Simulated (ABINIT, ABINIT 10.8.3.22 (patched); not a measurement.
# H (Cmce): Bethe-Salpeter spectra with ABINIT

Aim: the absorption spectrum of H (Cmce) with electron-hole interaction, and what each part of the kernel does.

Calculated with ABINIT 10.8.3.22 (patched build); PBEsol and many-body steps on it, plane waves.

## Step 1: The structure

The structure is orthorhombic, space group Cmce (No. 64). The conventional cell has a = 5.247 Å, b = 5.134 Å, c = 4.142 Å, α = 90.00°, β = 90.00°, γ = 90.00°. Nearest to H lie 1 H at 0.74 Å.

As a file:

```cif
data_structure
_symmetry_space_group_name_H-M 'Cmce'
_symmetry_Int_Tables_number 64
_cell_length_a 5.2470
_cell_length_b 5.1338
_cell_length_c 4.1418
_cell_angle_alpha 90.000
_cell_angle_beta 90.000
_cell_angle_gamma 90.000
_cell_volume 111.57
loop_
_atom_site_label
_atom_site_type_symbol
_atom_site_symmetry_multiplicity
_atom_site_Wyckoff_symbol
_atom_site_fract_x
_atom_site_fract_y
_atom_site_fract_z
_atom_site_occupancy
H1 H 8 f 0.50000 0.54670 0.06851 1
```

The cell and positions are those that the Materials Project relaxed with its own functionals (PBE, PBE+U or r2SCAN), kept fixed.

## Step 2: Empty states on the mesh, 4×4×2 mesh, 33 bands

This step: ABINIT 10.8.3.22 (patched build); DFT, PBEsol, plane waves, norm-conserving pseudopotentials.

The sums over transitions need many empty states on a uniform mesh; this step solves for them.

The input, run.abi:

```
acell 3*1.0 Angstrom
rprim 
  2.623481379900 -2.566904816800 0.000000000000
  2.623481379900 2.566904816800 0.000000000000
  0.000000000000 0.000000000000 4.141818000000
ntypat 1
znucl 1
natom 4
typat 1 1 1 1
xred 
  0.953295630000 0.046704370000 0.068508890000
  0.453295630000 0.546704370000 0.431491110000
  0.546704370000 0.453295630000 0.568508890000
  0.046704370000 0.953295630000 0.931491110000
pp_dirpath "pseudos"
pseudos "H.upf"
ecut 32
ngkpt 4 4 2
nshiftk 1
shiftk 0 0 0
kptopt 1
chksymbreak 0
iscf -2
irdden 1
istwfk *1
nband 33
nbdbuf 4
tolwfr 1e-09
nstep 60
prtvol 0
indata_prefix "in"
outdata_prefix "out"
tmpdata_prefix "tmp"
```

Command:

```console
$ abinit run.abi > log
```

Numbers of over 12 decimals in the logs are rounded to 6 here.

Output:

```text
.Version 10.8.3.22 of ABINIT. v10.8.2 released Aug 2026.

 Symmetries : space group Cm c a (# 64); Bravais oC (1-face-center ortho.)
[... echo of the input left out ...]
== DATASET  1 ==================================================================
-   mpi_nproc: 1, omp_nthreads: -1 (-1 if OMP is not activated)

--- !DatasetInfo
iteration_state: {dtset: 1, }
dimensions: {natom: 4, nkpt: 14, mband: 33, nsppol: 1, nspinor: 1, nspden: 1, mpw: 3296, }
cutoff_energies: {ecut:  32.0, pawecutdg:  -1.0, }
[...]
0.69137    0.69700    0.70519    0.77101    0.85283    0.88937    0.92246    0.96137
   0.97996    0.98330    1.01710    1.09444    1.10404    1.29888    1.37561    1.39753
   1.45865
 prteigrs : prtvol=0 or 1, do not print more k-points.

== END DATASET(S) ==============================================================
================================================================================

 -outvars: echo values of variables after computation  --------
            nband          33
             nkpt          14
          spgroup          64
 [... the other variables as echoed above ...]

 Calculation completed.
```

Run time: 20 s. Hardware: 1 MPI rank of Intel Xeon Platinum 8259CL at 2.50GHz (Skylake/Cascade Lake), shared host; peak memory 0.08 GiB.

Numbers from this step:

```yaml
gap: 9.148 eV
k_of_the_valence_top: 0, 0, 0
k_of_the_conduction_bottom: 0.5, 0, 0.5
least_direct_gap: 9.771 eV
k_points_computed: 14
lowest_point_of_the_top_converged_band_above_the_valence_top: 35.95 eV
```

On this mesh the gap is 9.148 eV.

The density comes from a self-consistent run that is not shown.

## Step 3: Screening, 4×4×2 mesh, 29 bands, screening to 98 eV

The RPA dielectric matrix is built and inverted for each q.

This step: RPA screening on PBEsol, plane waves, norm-conserving pseudopotentials.

run.abi, as its differences from that of step 2:

```diff
@@ -22,10 +22,11 @@
 chksymbreak 0
-iscf -2
-irdden 1
 istwfk *1
-nband 33
-nbdbuf 4
-tolwfr 1e-09
-nstep 60
-prtvol 0
+occopt 1
+irdwfk 1
+optdriver 3
+nband 29
+ecuteps 3.6
+inclvkb 2
+awtr 1
+symchi 1
 indata_prefix "in"
```

Command:

```console
$ abinit run.abi > log
```

Output:

```text
.Version 10.8.3.22 of ABINIT. v10.8.2 released Aug 2026.

 Symmetries : space group Cm c a (# 64); Bravais oC (1-face-center ortho.)
[... echo of the input left out ...]
== DATASET  1 ==================================================================
-   mpi_nproc: 1, omp_nthreads: -1 (-1 if OMP is not activated)

--- !DatasetInfo
iteration_state: {dtset: 1, }
dimensions: {natom: 4, nkpt: 14, mband: 29, nsppol: 1, nspinor: 1, nspden: 1, mpw: 3296, }
cutoff_energies: {ecut:  32.0, pawecutdg:  -1.0, }
[...]
--------------------------------------------------------------------------------
[... chi0 elements left out ...]
 For q-point:  0.000010 0.000020 0.000030
  dielectric constant =   1.3814
  dielectric constant without local fields =   1.5004

  Average fulfillment of the sum rule on Im[epsilon] for q-point    1 :     67.52  [%]
[... wings left out ...]
  q-point number  2        q = ( 0.250000, 0.000000, 0.000000) [r.l.u.]
--------------------------------------------------------------------------------
[... chi0 elements left out ...]
  Average fulfillment of the sum rule on Im[epsilon] for q-point    2 :     84.34  [%]

 [... 12 further q-points ...]
```

Wall time 14 s (1 MPI rank); peak memory 0.26 GiB.

This step gave:

| Quantity | Value |
| --- | --- |
| ε∞ with local fields, on this mesh, along the program's q direction | 1.381 |
| the same without local fields | 1.500 |
| plasma frequency | 9.943 eV |
| plane waves in the screening matrix | 123 |

Local fields lower ε∞ by 8 %. On a Γ-centred mesh this coarse the value itself is usually too large, while a short band sum pulls it down.

## Step 4: Self-energy, 4×4×2 mesh, 29 bands, screening to 98 eV

The self-energy is evaluated for the states that the input lists, and the levels follow from it, in one-shot runs by the linearised quasiparticle equation.

This step: G0W0 on PBEsol, plane waves, norm-conserving pseudopotentials.

run.abi, as its differences from that of step 3:

```diff
@@ -25,8 +25,17 @@
 irdwfk 1
-optdriver 3
+optdriver 4
 nband 29
+gwcalctyp 0
+ecutsigx 32
+symsigma 1
+nkptgw 2
+kptgw 
+  0.0000000000 0.0000000000 0.0000000000
+  0.5000000000 0.0000000000 0.5000000000
+bdgw 
+  1 4
+  1 4
 ecuteps 3.6
-inclvkb 2
-awtr 1
-symchi 1
+irdscr 1
+ppmodel 1
 indata_prefix "in"
```

Command:

```console
$ abinit run.abi > log
```

Output:

```text
.Version 10.8.3.22 of ABINIT. v10.8.2 released Aug 2026.

 Symmetries : space group Cm c a (# 64); Bravais oC (1-face-center ortho.)
[... echo of the input left out ...]
== DATASET  1 ==================================================================
-   mpi_nproc: 1, omp_nthreads: -1 (-1 if OMP is not activated)

--- !DatasetInfo
iteration_state: {dtset: 1, }
dimensions: {natom: 4, nkpt: 14, mband: 29, nsppol: 1, nspinor: 1, nspden: 1, mpw: 3296, }
cutoff_energies: {ecut:  32.0, pawecutdg:  -1.0, }
[...]
Band     E0 <VxcDFT>   SigX SigC(E0)      Z dSigC/dE  Sig(E)    E-E0       E
[...]
3   0.802  -5.191  -1.695  -1.325   0.921  -0.085  -3.191   2.000   2.802
        4   0.802  -5.191  -1.695  -1.325   0.921  -0.085  -3.191   2.000   2.802

== END DATASET(S) ==============================================================
================================================================================

 -outvars: echo values of variables after computation  --------
           etotal      0.0000000000E+00
            nband          29
             nkpt          14
          spgroup          64
 [... the other variables as echoed above ...]

 Calculation completed.
```

The job ended after 7.3 s (1 MPI rank; peak memory 0.27 GiB).

Numbers from this step:

- G0W0 gap on the points computed: 14.86 eV
- starting gap on the mesh: 9.148 eV
- k of the valence top: 0, 0, 0
- k of the conduction bottom: 0.5, 0, 0.5
- least direct G0W0 gap on the computed points: 15.62 eV

The gap on the mesh goes from 9.15 eV to 14.86 eV, a correction of +5.71 eV.

The gap opens by 5.710 eV; the next steps shift the empty bands rigidly by 5.710 eV. The least direct G0W0 gap is 15.622 eV, so this shift leaves the direct transitions −0.14 eV off.

## Step 5: Excitons

Optical absorption needs the electron-hole interaction, solved here in a basis of vertical transitions on the mesh.

This step: Bethe-Salpeter equation on PBEsol with a scissors shift, plane waves, norm-conserving pseudopotentials.

run.abi, as its differences from that of step 4:

```diff
@@ -25,17 +25,17 @@
 irdwfk 1
-optdriver 4
-nband 29
-gwcalctyp 0
-ecutsigx 32
-symsigma 1
-nkptgw 2
-kptgw 
-  0.0000000000 0.0000000000 0.0000000000
-  0.5000000000 0.0000000000 0.5000000000
-bdgw 
-  1 4
-  1 4
+optdriver 99
+bs_calctype 1
+mbpt_sciss 5.710 eV
+bs_loband 1
+nband 8
+bs_exchange_term 1
+bs_coulomb_term 11
+bs_coupling 0
+bs_algorithm 1
+bs_freq_mesh 0 21 0.1 eV
+zcut 0.15 eV
 ecuteps 3.6
+ecutwfn 16
+inclvkb 2
 irdscr 1
-ppmodel 1
 indata_prefix "in"
```

Command:

```console
$ abinit run.abi > log
```

Output:

```text
.Version 10.8.3.22 of ABINIT. v10.8.2 released Aug 2026.

 Symmetries : space group Cm c a (# 64); Bravais oC (1-face-center ortho.)
[... echo of the input left out ...]
== DATASET  1 ==================================================================
-   mpi_nproc: 1, omp_nthreads: -1 (-1 if OMP is not activated)

--- !DatasetInfo
iteration_state: {dtset: 1, }
dimensions: {natom: 4, nkpt: 14, mband: 8, nsppol: 1, nspinor: 1, nspden: 1, mpw: 1168, }
cutoff_energies: {ecut:  16.0, pawecutdg:  -1.0, }
electrons: {nelect:   4.00000000E+00, charge:   0.00000000E+00, occopt:   1.00000000E+00, tsmear:   1.00000000E-02, }

 Exciton: Calculation of dielectric properties by solving the Bethe-Salpeter equation
 in frequency domain and reciprocal space on a transitions basis set.
 Based on a program developed by L. Reining, V. Olevano, F. Sottile,
 S. Albrecht, and G. Onida. Incorporated in ABINIT by M. Giantomassi.

.Using double precision arithmetic ; gwpc =  8

[... cell and pseudopotentials left out ...]
--------------------------------------------------------------------------------

 ==== K-mesh for the wavefunctions ====
 Number of points in the irreducible wedge :    14
[... list of points left out ...]
 Together with  8 symmetry operations and time-reversal symmetry
 yields    32 points in the full Brillouin Zone.

 ==== Q-mesh for the screening function ====
 Number of points in the irreducible wedge :    14
[... list of points left out ...]
 Together with  8 symmetry operations and time-reversal symmetry
 yields    32 points in the full Brillouin Zone.

 vcoul_init : cutoff-mode = AUXILIARY_FUNCTION
 q-points for optical limit:   1
     1)      0.000010    0.000020    0.000030
 setmesh: FFT mesh size selected  =    20x   20x   24
          total number of points  =         9600

 ==== Fundamental parameters for the solution of the Bethe-Salpeter equation: ====
 Algorithm: Direct diagonalization.
 Dimension of the v, W matrices,  npweps  = 123
 Cutoff for the wavefunctions,    npwwfn  = 1155
 Number of k-points in the IBZ,   nkibz   = 14
 Highest empty band included,     nband   = 8
 === Spin UP ===
 Number of resonant transitions          384
 Lowest occupied state                   1
 Highest occupied state                  2
 Lowest unoccupied state                 3
 Highest unoccupied state                8
 Minimum frequency [eV]           Emin    =   0.00
 Maximum frequency [eV]           Emax    =  21.00
 Frequency step [eV]              dE      =   0.10
 Lorentzian broadening [eV]       eta     =   0.15
 RPA L0 with KS energies and KS wavefunctions
 Scissors operator energy [eV] =          5.71
 Local fields effects (v term) included
 Excitonic effects (W term) included
 Full W_GG' included
 W is read from an external SCR file
 Resonant-only calculation (Hermitian case)

 Calculating epsilon_Macro(q-->0,w), along the following directions:
 q = (  1.103637  0.000000  0.000000) [r.l.u.]
 q = (  0.000000  1.103637  0.000000) [r.l.u.]
 q = (  0.000000  0.000000  1.245690) [r.l.u.]
 q = (  0.789036  0.789036  0.000000) [r.l.u.]
 q = ( -0.772020  0.772020  0.000000) [r.l.u.]
 q = (  0.000000  0.000000  1.245690) [r.l.u.]
 Number of electrons calculated from density =    3.9993; Expected =    4.0000
 average of density, n =  0.010624
 r_s =    2.8219
 omega_plasma =    9.9425 [eV]

. Writing resonant excitonic Hamiltonian on file out_BSR; file size=   0.00 [Gb].
 Direct diagonalization of the resonant excitonic Hamiltonian, Matrix size= 384
. Using LAPACK sequential version.
 Excitonic eigenvalues in eV up to n=   32
  12.14301  12.18720  12.55652  12.62284  12.73207  12.89726  13.31630  13.39212
  13.48888  13.51870  13.52489  13.54716  13.55833  13.61656  13.66649  13.70205
  13.70422  13.74684  13.76203  13.77463  13.81233  13.82832  13.84925  13.89391
  14.00002  14.02450  14.03178  14.06900  14.09504  14.09685  14.10978  14.11868

 First excitonic eigenvalue=   12.14 [eV]
 Last  excitonic eigenvalue=   23.46 [eV]

 GW  direct gap      15.48  0.00 [eV]
 EXC direct gap      12.14  0.00 [eV]
 EXC binding energy   3.34  0.00 [eV]

 Excitonic eigenvalues up to the GW energy gap [eV]
  1 ( 12.14  0.00)
  2 ( 12.19  0.00)
  3 ( 12.56  0.00)
  4 ( 12.62  0.00)
  5 ( 12.73  0.00)
  6 ( 12.90  0.00)
[...]
96 ( 15.38  0.00)
 97 ( 15.43  0.00)
 98 ( 15.44  0.00)

 Macroscopic dielectric function:
 omega [eV] <KS_RPA_nlf>  <GW_RPA_nlf>  <BSE>
   0.0000   1.4538   0.0000   1.3064   0.0000   1.3969   0.0000
   0.1000   1.4538   0.0001   1.3064   0.0000   1.3969   0.0001
   0.2000   1.4539   0.0002   1.3064   0.0001   1.3970   0.0001
   0.3000   1.4541   0.0003   1.3064   0.0001   1.3971   0.0002
   0.4000   1.4543   0.0004   1.3065   0.0001   1.3973   0.0003
   0.5000   1.4546   0.0005   1.3066   0.0001   1.3975   0.0003
   0.6000   1.4550   0.0006   1.3067   0.0002   1.3977   0.0004
   0.7000   1.4554   0.0007   1.3068   0.0002   1.3980   0.0005
   0.8000   1.4559   0.0008   1.3070   0.0002   1.3983   0.0005
   0.9000   1.4565   0.0009   1.3072   0.0003   1.3987   0.0006

 Writing KS-RPA macroscopic dielectric function without local fields to file: out_RPA_NLF_MDF
 Writing GW-RPA macroscopic dielectric function without local fields to file: out_GW_NLF_MDF
 Writing EXC Macroscopic dielectric function to file: out_EXC_MDF

== END DATASET(S) ==============================================================
================================================================================

 -outvars: echo values of variables after computation  --------
           etotal      0.0000000000E+00
            nband           8
             nkpt          14
          spgroup          64
 [... the other variables as echoed above ...]

 Calculation completed.
```

The job ended after 15 s (1 MPI rank; peak memory 0.08 GiB).

This step gave:

* direct gap of the transition levels: 15.48 eV
* transitions in the window: 384
* first strong exciton (over a fiftieth of the strongest listed): 12.14 eV
* lowest state: 12.14 eV
* binding of the lowest state below the direct gap: 3.338 eV
* Coulomb term of one mesh cell: 2.440 eV

The binding is 1.4 times the screened Coulomb term of one mesh cell (2.44 eV), so it is not shown settled.

The lowest state lies at 12.143 eV, 3.338 eV under the direct gap.

Lines within 3 meV are set at the lowest of them, and the highest group, which the list may cut short, is left out. Lines of the exciton spectrum (strongest = 100):

| position (eV) | oscillator strength, relative |
| --- | --- |
| 12.143 | 85 |
| 12.187 | 100 |
| 12.556 | 16 |
| 12.623 | 4.5 |
| 12.732 | 66 |
| 12.897 | 0.7 |
| 13.316 | 3.4 |
| 13.392 | 0.3 |
| 13.489 | 9.2 |
| 13.519 | 8.2 |
| 13.525 | 8.5 |
| 13.547 | 1.3 |
| 13.558 | 0.9 |
| 13.617 | 2.0 |
| 13.666 | 3.7 |

The ε₂ has structure finer than the step of the table below, so its rows give means over 0.5 eV, whole bins alone (the curve runs from 0 to 20.9 eV). Peaks (eV: height): BSE 12.20: 5.63, 12.70: 2.82, 13.70: 2.35; no electron-hole interaction 16.30: 3.50, 17.20: 2.09, 18.30: 0.967, 19.50: 1.13; Kohn-Sham, no shift 10.60: 3.47, 11.50: 2.08, 12.60: 0.970, 13.80: 1.15, 17.70: 0.786.

Mean over the three Cartesian directions of q; broadening 0.15 eV; transition window only. Limits: finite bands, cutoff and mesh; coarse k mesh; exciton not shown settled in the k mesh. Table of ε₂ by photon energy; means over each step:

| photon energy (eV) | BSE | no electron-hole interaction | Kohn-Sham, no shift |
| --- | --- | --- | --- |
| 0.5 | 3.2e-4 | 1.5e-4 | 5.0e-4 |
| 1.0 | 6.6e-4 | 3.1e-4 | 0.00102 |
| 1.5 | 0.00101 | 4.6e-4 | 0.00157 |
| 2.0 | 0.00138 | 6.2e-4 | 0.00215 |
| 2.5 | 0.00178 | 7.8e-4 | 0.00279 |
| 3.0 | 0.00220 | 9.5e-4 | 0.00352 |
| 3.5 | 0.00267 | 0.00114 | 0.00435 |
| 4.0 | 0.00321 | 0.00132 | 0.00534 |
| 4.5 | 0.00383 | 0.00156 | 0.00653 |
| 5.0 | 0.00454 | 0.00178 | 0.00800 |
| 5.5 | 0.00536 | 0.00204 | 0.00988 |
| 6.0 | 0.00637 | 0.00232 | 0.0123 |
| 6.5 | 0.00762 | 0.00264 | 0.0157 |
| 7.0 | 0.00919 | 0.00300 | 0.0206 |
| 7.5 | 0.0112 | 0.00343 | 0.0281 |
| 8.0 | 0.0139 | 0.00392 | 0.0408 |
| 8.5 | 0.0176 | 0.00450 | 0.0657 |
| 9.0 | 0.0230 | 0.00517 | 0.133 |
| 9.5 | 0.0312 | 0.00600 | 0.604 |
| 10.0 | 0.0451 | 0.00702 | 1.61 |
| 10.5 | 0.0717 | 0.00828 | 3.09 |
| 11.0 | 0.136 | 0.00989 | 1.53 |
| 11.5 | 0.393 | 0.0120 | 1.72 |
| 12.0 | 3.03 | 0.0149 | 0.845 |
| 12.5 | 2.75 | 0.0190 | 0.715 |
| 13.0 | 1.28 | 0.0252 | 0.780 |
| 13.5 | 1.65 | 0.0352 | 0.618 |
| 14.0 | 1.75 | 0.0534 | 0.903 |
| 14.5 | 0.945 | 0.0952 | 0.794 |
| 15.0 | 0.567 | 0.270 | 0.454 |
| 15.5 | 0.688 | 1.20 | 0.378 |
| 16.0 | 0.419 | 2.63 | 0.613 |
| 16.5 | 0.463 | 2.28 | 0.379 |
| 17.0 | 0.260 | 1.58 | 0.158 |
| 17.5 | 0.457 | 1.27 | 0.561 |
| 18.0 | 0.269 | 0.590 | 0.547 |
| 18.5 | 0.226 | 0.851 | 0.143 |
| 19.0 | 0.163 | 0.612 | 0.108 |
| 19.5 | 0.335 | 0.880 | 0.0785 |
| 20.0 | 0.237 | 0.778 | 0.0330 |
| 20.5 | 0.0984 | 0.632 | 0.0144 |

(Part 1 of 3 ends here.)

[Paths, hosts, dates, memory and timing lines, banners, echoed tables and standing remarks are left out of the program output.]

[Logs are printed without paths, hosts, clocks, repeated set-up lines and the standing remarks that a program may print on its own settings, such as how far it seeks lower states.]

[Runs of the session that timed out or met a known fault of the program may be left out.]

[Hosts, paths, dates, database ids (printed as entryN), source tags and the programs' standing remarks are cut or masked in the printed files.]

[G0W0 gaps are taken among the corrected bands and points alone; a level outside them can change the order at an edge.]

[Where the unnamed code stands beside ABINIT at settings called matched, ABINIT's density can come from a denser mesh and the files from another edition; pairs whose starting gaps differed by over 0.03 eV were left out, so agreement reads better than it is.]
